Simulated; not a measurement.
# The (100) face of WSi2 (18-atom slab): surface electronic structure, part 2 of 3

How far below the vacuum do the levels of the (100) face of WSi2 (18-atom slab) lie, and where along the normal do they sit? Spin–orbit coupling is left out of the bands unless a step names it.

DFT, PBE, plane-wave PAW, scalar-relativistic; PAW set soft_1.

So far, work function, upper face (eV): step 3 (relaxing the atoms) 4.91.

### 4. Layer-resolved bands, DOS and potential (continued)

This run's widths, added to any smearing of the DOS itself: Gaussian 0.2 eV, Lorentzian 0.05 eV plus 0.03 an eV of depth. Table of intensity by binding energy, zero at the Fermi level; values in % of the maximum within 13 eV:

```
binding energy (eV)  21.2 eV  40.8 eV  1486.7 eV  5950 eV
                 -1    0.671    0.703      0.696    0.698
                  0     26.1     27.4       25.7     25.9
                  1     44.6     47.1       44.4     44.1
                  2     95.2     96.1       95.0     94.7
                  3     42.7     43.2       45.1     45.6
                  4     19.4     20.5       22.2     22.3
                  5     17.8     19.7       21.1     20.9
                  6     10.5     11.5       13.4     13.5
                  7     9.10     10.6       13.6     13.4
                  8     10.6     13.2       18.5     18.2
                  9     7.31     8.99       13.9     13.8
                 10     3.82     5.49       9.77     10.0
                 11     1.45     2.91       6.08     6.50
                 12        -     1.66       4.22     4.98
                 13        -    0.664       1.93     2.45
                 14        -    0.180      0.355    0.405
                 15        -    0.112      0.188    0.205
```

Maxima picked by a test of local sharpness, so broad peaks and shoulders can be missing; peaks within 0.45 eV of a curve's cut are left out. Valence peaks, by row:

```
photon energy (eV)  binding energy (eV)  height (% of the maximum within 13 eV)  main shell  its share (%)
              21.2                 8.05                                    10.7        W 5d          90.07
              21.2                  4.7                                   20.14        W 5d          93.45
              21.2                 2.15                                     100        W 5d          97.84
              21.2                 0.45                                   66.72        W 5d          98.23
              40.8                  8.1                                   13.36        W 5d          69.04
              40.8                  6.6                                   11.21        W 5d          77.32
              40.8                  4.7                                   22.15        W 5d          82.01
              40.8                  2.1                                     100        W 5d          94.14
              40.8                 0.45                                   70.57        W 5d          95.36
              1487                  8.1                                   18.91        W 5d          48.32
              1487                 6.65                                   13.98        W 5d          61.31
              1487                  4.7                                   23.54        W 5d          75.99
              1487                 2.15                                     100        W 5d          92.98
              1487                 0.45                                   65.35        W 5d          93.77
              5950                  8.1                                   18.56        W 5d          50.16
              5950                 6.65                                   13.96        W 5d           62.6
              5950                  4.7                                   23.28        W 5d          78.21
              5950                 2.15                                     100        W 5d          94.65
              5950                 0.45                                   66.33        W 5d          93.53
```

The planar mean, electrostatic potential oscillates, so the rows of the table below give means over windows of 1.63 Å about each position, cut where the curve ends. Its maxima inside the range that stand out by 2 % of the span (Å: eV): 8.8: -8.11, 10.4: -6.77, 12.0: -7.20, 13.6: -6.77, 15.3: -8.11. Its minima: 8.2: -11.0, 9.6: -11.2, 11.3: -11.2, 12.8: -11.2, 14.4: -11.2, 15.9: -11.0.

From the Fermi level. The planar mean, electrostatic potential by z; means over each step:

```
z (Å)  planar mean, electrostatic potential (eV)
 0.81                                       4.91
 2.44                                       4.91
 4.07                                       4.90
 5.71                                       4.63
 7.33                                      -3.79
 8.96                                      -10.1
10.59                                      -9.54
12.22                                      -9.76
13.85                                      -9.53
15.48                                      -9.91
17.11                                    -0.0686
18.75                                       4.81
20.38                                       4.91
22.00                                       4.91
23.64                                       4.91
```

Shapes are the site's partial DOS without matrix elements, which overweights lines from ligand s bands. The intensity by emission energy less the core level's binding energy, zero at the Fermi level; read off at these points; values in % of the unpolarised maximum:

```
emission energy less the core level's binding energy (eV)  Si K-beta  Si K-beta, E along x  Si K-beta, E along y  Si K-beta, E along z  Si L2,3  W L-beta5
                                                    -15.0      0.836                 0.831                 0.857                 0.819     1.13       6.64
                                                    -14.0       1.34                  1.33                  1.33                  1.36     2.93       8.12
                                                    -13.0       3.10                  3.13                  2.95                  3.21     16.4       10.2
                                                    -12.0       7.23                  7.48                  6.76                  7.45     37.2       13.0
                                                    -11.0       12.5                  13.7                  11.5                  12.3     54.6       16.8
                                                    -10.0       18.2                  19.7                  16.9                  18.1     74.6       21.7
                                                     -9.0       22.7                  22.2                  27.0                  18.8     87.4       27.6
                                                     -8.0       27.5                  23.6                  36.2                  22.7     97.6       34.3
                                                     -7.0       28.6                  24.9                  38.2                  22.7     60.2       42.0
                                                     -6.0       42.1                  39.6                  50.6                  36.1     33.6       51.8
                                                     -5.0       61.9                  62.4                  63.7                  59.8     34.1       64.4
                                                     -4.0       56.3                  58.6                  56.3                  54.0     36.8       79.4
                                                     -3.0       69.9                  72.0                  69.7                  67.9     40.6       93.8
                                                     -2.0       99.5                  93.0                  98.7                   107     35.7      100.0
                                                     -1.9       99.9                  92.9                  98.5                   108     34.5       99.9
                                                     -1.8       99.4                  92.0                  97.4                   109     33.3       99.6
                                                     -1.0       71.5                  62.2                  65.0                  87.1     21.2       92.3
                                                      0.0       28.8                  22.4                  21.3                  41.4     8.91       73.8
                                                      1.0       5.56                  4.74                  4.71                  7.04    0.464       53.3
```

Window up to 2.8 eV. Shell moments, by row:

```
element  shell  occupied states an atom  centre of occupied part (eV)  rms width of occupied part (eV)  centre up to the window's top (eV)  rms width up to the window's top (eV)
     Si     3s                    1.272                        -7.461                            3.185                              -6.332                                  4.265
     Si     3p                    2.576                        -4.168                            2.909                              -3.136                                  3.467
      W     6s                   0.6586                        -6.824                            3.863                              -5.289                                  4.822
      W    6p*                   0.3514                         -3.39                            2.952                              -1.522                                  3.446
      W     5d                    5.302                         -2.88                            2.308                              -1.707                                  2.815
```

Table of broadened DOS, unweighted empty DOS by E, zero at the Fermi level; read off at these points:

```
E (eV)  broadened DOS, unweighted empty DOS (states/eV/cell)
 -0.93                                                8.0e-5
 -0.82                                                6.0e-4
 -0.72                                               0.00360
 -0.62                                                0.0176
 -0.53                                                0.0705
 -0.33                                                 0.618
 -0.23                                                  1.37
 -0.12                                                  2.51
 -0.03                                                  3.86
  0.07                                                  5.03
  0.17                                                  5.64
  0.28                                                  5.62
  0.38                                                  5.17
  0.47                                                  4.66
  0.57                                                  4.39
  0.78                                                  4.94
  0.88                                                  5.64
  0.97                                                  6.41
  1.07                                                  7.08
  1.18                                                  7.52
  1.27                                                  7.66
  1.38                                                  7.54
  1.48                                                  7.29
  1.57                                                  7.13
  1.68                                                  7.20
  1.88                                                  8.14
  1.98                                                  8.77
  2.08                                                  9.31
  2.17                                                  9.63
  2.27                                                  9.75
```

Recipe: projected DOS times atomic cross section and asymmetry factor (unpolarised light, 60° from the beam), occupied states only, Fermi edge at 20 K, a Lorentzian width of 0.05 eV growing by 0.03 eV per eV of binding energy, and a resolution of 0.2 eV. Each atom is damped by exp[−depth/(λ cos θ)], θ = 30° from the normal, λ from the universal curve. Curves are cut 10 eV under the photon energy, above any shell that the free atom's threshold puts out of reach, or at the lower edge of the window: 11.2 eV at 21.2 eV, 15.1 eV at 40.8 eV, 15.1 eV at 1486.7 eV and 15.1 eV at 5950 eV. A star in tables and legends marks shells that hold the states left over by the projection (1.8 % of the filled ones), a stand-in for orbitals that the files don't project on. Matrix elements of the solid and inelastic losses aren't modelled, nor non-dipole terms, which matter above 3 keV.

How the area divides among the shells (%):

```
shell  21.2 eV  40.8 eV  1486.7 eV  5950 eV
Si 3s      1.1      5.1       14.4     13.5
Si 3p      2.5      6.9        4.6      1.1
 W 6s      0.1      0.1        1.7      4.7
 W 5d     96.0     87.7       78.9     79.8
```

Regions along c: top from 13.7 to 20.0 Å, middle from 10.4 to 13.6 Å.

States with weight above 0.08 nearest the zero at X of the zone, within the window kept, -8.0 to 3.1 eV (levels that the program groups as degenerate share a row):

```
E (eV)  weight, total  weight, top  weight, middle
 -2.48           2.00         0.28            1.43
 -2.28           2.00         0.62            0.74
 -1.93           2.00         0.72            0.56
 -1.41           2.00         0.96            0.07
 -1.38           2.00         0.70            0.59
 -0.84           2.00         0.90            0.21
 -0.51           2.00         0.67            0.65
  0.20           2.00         0.94            0.12
  2.06           2.00         0.71            0.57
  2.13           2.00         0.88            0.24
```

States with weight above 0.08 nearest the zero at Y of the zone, within the window kept, -8.0 to 3.1 eV (levels that the program groups as degenerate share a row):

```
E (eV)  weight, total  weight, top  weight, middle
 -1.87           2.00         0.77            0.46
 -1.75           2.00         0.54            0.91
 -1.50           2.00         0.89            0.22
 -1.07           2.00         0.86            0.28
 -0.95           2.00         0.88            0.23
 -0.32           2.00         0.84            0.32
  0.06           2.00         0.54            0.92
  0.89           2.00         0.66            0.68
  1.05           2.00         0.88            0.24
  1.22           2.00         0.86            0.28
```

States with weight above 0.08 nearest the zero at S of the zone, within the window kept, -8.0 to 3.1 eV (levels that the program groups as degenerate share a row):

```
E (eV)  weight, total  weight, top  weight, middle
 -1.93           2.00         0.42            1.15
 -1.83           2.00         0.73            0.53
 -1.67           2.00         0.71            0.56
 -1.38           2.00         0.74            0.52
 -0.49           2.00         0.59            0.80
  0.26           2.00         0.95            0.09
  0.32           2.00         0.98            0.04
  0.51           2.00         0.93            0.13
  0.89           2.00         0.51            0.96
  2.02           2.00         0.76            0.48
```

The largest force component on a free atom is 0.028 eV/Å, so the atoms are at rest for these settings too. At the Fermi level the DOS is 9.46 states/eV a cell, and on the broadened curves W 5d holds 62 % of the total there.

### 5. Z+1 stand-in on atom 5

System of this step: ReSi24W11. The cell holds 36 atoms: 24 Si, 1 Re and 11 W. Cell: a = 6.428 Å, b = 7.830 Å, c = 24.035 Å, α = 90.0°, β = 90.0°, γ = 90.0°. It derives from Si2W. Regions: L1, 6 atoms (4 Si, 1 Re and 1 W); L2, 6 atoms (4 Si and 2 W); L3, 6 atoms (2 W and 4 Si); mid, 6 atoms (4 Si and 2 W); rest, 12 atoms (4 W and 8 Si). Vacuum lies along c.

An atom with a screened core hole acts much like the next element, so total energies with that element on different sites give core-level shifts. The cell is repeated 2×1×1 to part the stand-in from its images.

input.yaml reads:

```yaml
crystal:
  lattice:
    - [6.4276, 0.0, 0.0]
    - [0.0, 7.8299, 0.0]
    - [0.0, 0.0, 24.0345]
  atoms:
    - { symbol: Si, position: [0.5, 0.6732707131, 0.6675786512] }
    - { symbol: Si, position: [1.0, 0.6732707131, 0.6675786512] }
    - { symbol: Si, position: [0.5, 0.3267292869, 0.6675786512] }
    - { symbol: Si, position: [1.0, 0.3267292869, 0.6675786512] }
    - { symbol: Re, position: [0.5, 1.0, 0.6622990015] }
    - { symbol: W, position: [1.0, 1.0, 0.6622990015] }
    - { symbol: Si, position: [0.25, 0.8308731317, 0.6024774743] }
    - { symbol: Si, position: [0.75, 0.8308731317, 0.6024774743] }
[... 24 atom lines left out ...]
    - { symbol: Si, position: [0.25, 0.1732707131, 0.3324213488] }
    - { symbol: Si, position: [0.75, 0.1732707131, 0.3324213488] }
    - { symbol: W, position: [0.25, 0.5, 0.3377009985] }
    - { symbol: W, position: [0.75, 0.5, 0.3377009985] }
kpoints:
  mp_grid: { grid: [6, 6, 1] }
scf:
  occupations: { method: fermi_dirac, width: 0.05 }
  n_extra_bands: 16
hamiltonian:
  xc: pbe
  pseudopotentials: { kind: paw, paw: { folder: soft_1 } }
output:
  forces: true
  write_potential: true
  volumetric_format: []
efield:
  axis: 3
  dipole_correction: true
```

The run is started by

```console
$ dft run input.yaml --threads 4 --pin off --max-ram 14336MiB --backend cpu --events-out ev --progress --plain --runs-dir out
```

Run time: 4 min. Hardware: 4 threads of Intel Xeon at 2.50GHz (Skylake/Cascade Lake), shared host; peak memory 4.6 GiB; 15 min of CPU time.

This step gave:

- free energy: -140369.6853 eV
- energy at zero smearing: -140369.5985 eV
- smearing term TS: 0.1736 eV
- Fermi energy: 3.617 eV
- symmetry operations: 4

### 6. Z+1 stand-in on atom 3

A self-consistent run at this geometry gives its density, potential and energy.

System of this step: Si23PW12. The cell holds 36 atoms: 23 Si, 1 P and 12 W. Its edges and angles: a = 6.428 Å, b = 7.830 Å, c = 24.035 Å, α = 90.0°, β = 90.0°, γ = 90.0°. It derives from Si2W. Regions: L1, 6 atoms (1 P, 3 Si and 2 W); L2, 6 atoms (4 Si and 2 W); L3, 6 atoms (2 W and 4 Si); mid, 6 atoms (4 Si and 2 W); rest, 12 atoms (4 W and 8 Si). Vacuum lies along c.

The same swap on atom 3.

input.yaml: that of step 5 with these lines changed.

```diff
@@ -8,5 +8,5 @@
     - { symbol: Si, position: [1.0, 0.6732707131, 0.6675786512] }
-    - { symbol: Si, position: [0.5, 0.3267292869, 0.6675786512] }
+    - { symbol: P, position: [0.5, 0.3267292869, 0.6675786512] }
     - { symbol: Si, position: [1.0, 0.3267292869, 0.6675786512] }
-    - { symbol: Re, position: [0.5, 1.0, 0.6622990015] }
+    - { symbol: W, position: [0.5, 1.0, 0.6622990015] }
     - { symbol: W, position: [1.0, 1.0, 0.6622990015] }
```

It took 4 min on 4 threads; peak memory 4.5 GiB; 15 min of CPU time.

This step gave:

```yaml
free_energy: -140006.3480 eV
energy_at_zero_smearing: -140006.2690 eV
smearing_term_ts: 0.1580 eV
fermi_energy: 3.660 eV
symmetry_operations: 2
```

### 7. Z+1 stand-in on atom 11

System of this step: ReSi24W11. The cell holds 36 atoms: 24 Si, 11 W and 1 Re. Its edges and angles: a = 6.428 Å, b = 7.830 Å, c = 24.035 Å, α = 90.0°, β = 90.0°, γ = 90.0°. It derives from Si2W. Regions: L1, 6 atoms (4 Si and 2 W); L2, 6 atoms (4 Si, 1 Re and 1 W); L3, 6 atoms (2 W and 4 Si); mid, 6 atoms (4 Si and 2 W); rest, 12 atoms (4 W and 8 Si). Vacuum lies along c.

The same swap on atom 11.

input.yaml: that of step 6 with these lines changed.

```diff
@@ -8,3 +8,3 @@
     - { symbol: Si, position: [1.0, 0.6732707131, 0.6675786512] }
-    - { symbol: P, position: [0.5, 0.3267292869, 0.6675786512] }
+    - { symbol: Si, position: [0.5, 0.3267292869, 0.6675786512] }
     - { symbol: Si, position: [1.0, 0.3267292869, 0.6675786512] }
@@ -16,3 +16,3 @@
     - { symbol: Si, position: [0.75, 0.1691268683, 0.6024774743] }
-    - { symbol: W, position: [0.25, 0.5, 0.5998662216] }
+    - { symbol: Re, position: [0.25, 0.5, 0.5998662216] }
     - { symbol: W, position: [0.75, 0.5, 0.5998662216] }
```

Run time: 3.9 min. Hardware: 4 threads; peak memory 4.6 GiB; 15 min of CPU time.

Numbers from this step:

```
free energy             : -140369.7218 eV
energy at zero smearing : -140369.6424 eV
smearing term TS        : 0.1588 eV
Fermi energy            : 3.647 eV
symmetry operations     : 4
```

(Continued in part 3 of 3.)

[Logs are printed without paths, hosts, clocks, repeated set-up lines and the standing remarks that a program may print on its own settings, such as how far it seeks lower states.]

[Hosts, paths, dates, database ids (printed as entryN), source tags and the programs' standing remarks are cut or masked in the printed files.]

[Maps of the electrostatic potential energy from the program leave out the sawtooth potential of an applied field or a dipole correction, so their vacuum need not be flat; work functions include it.]
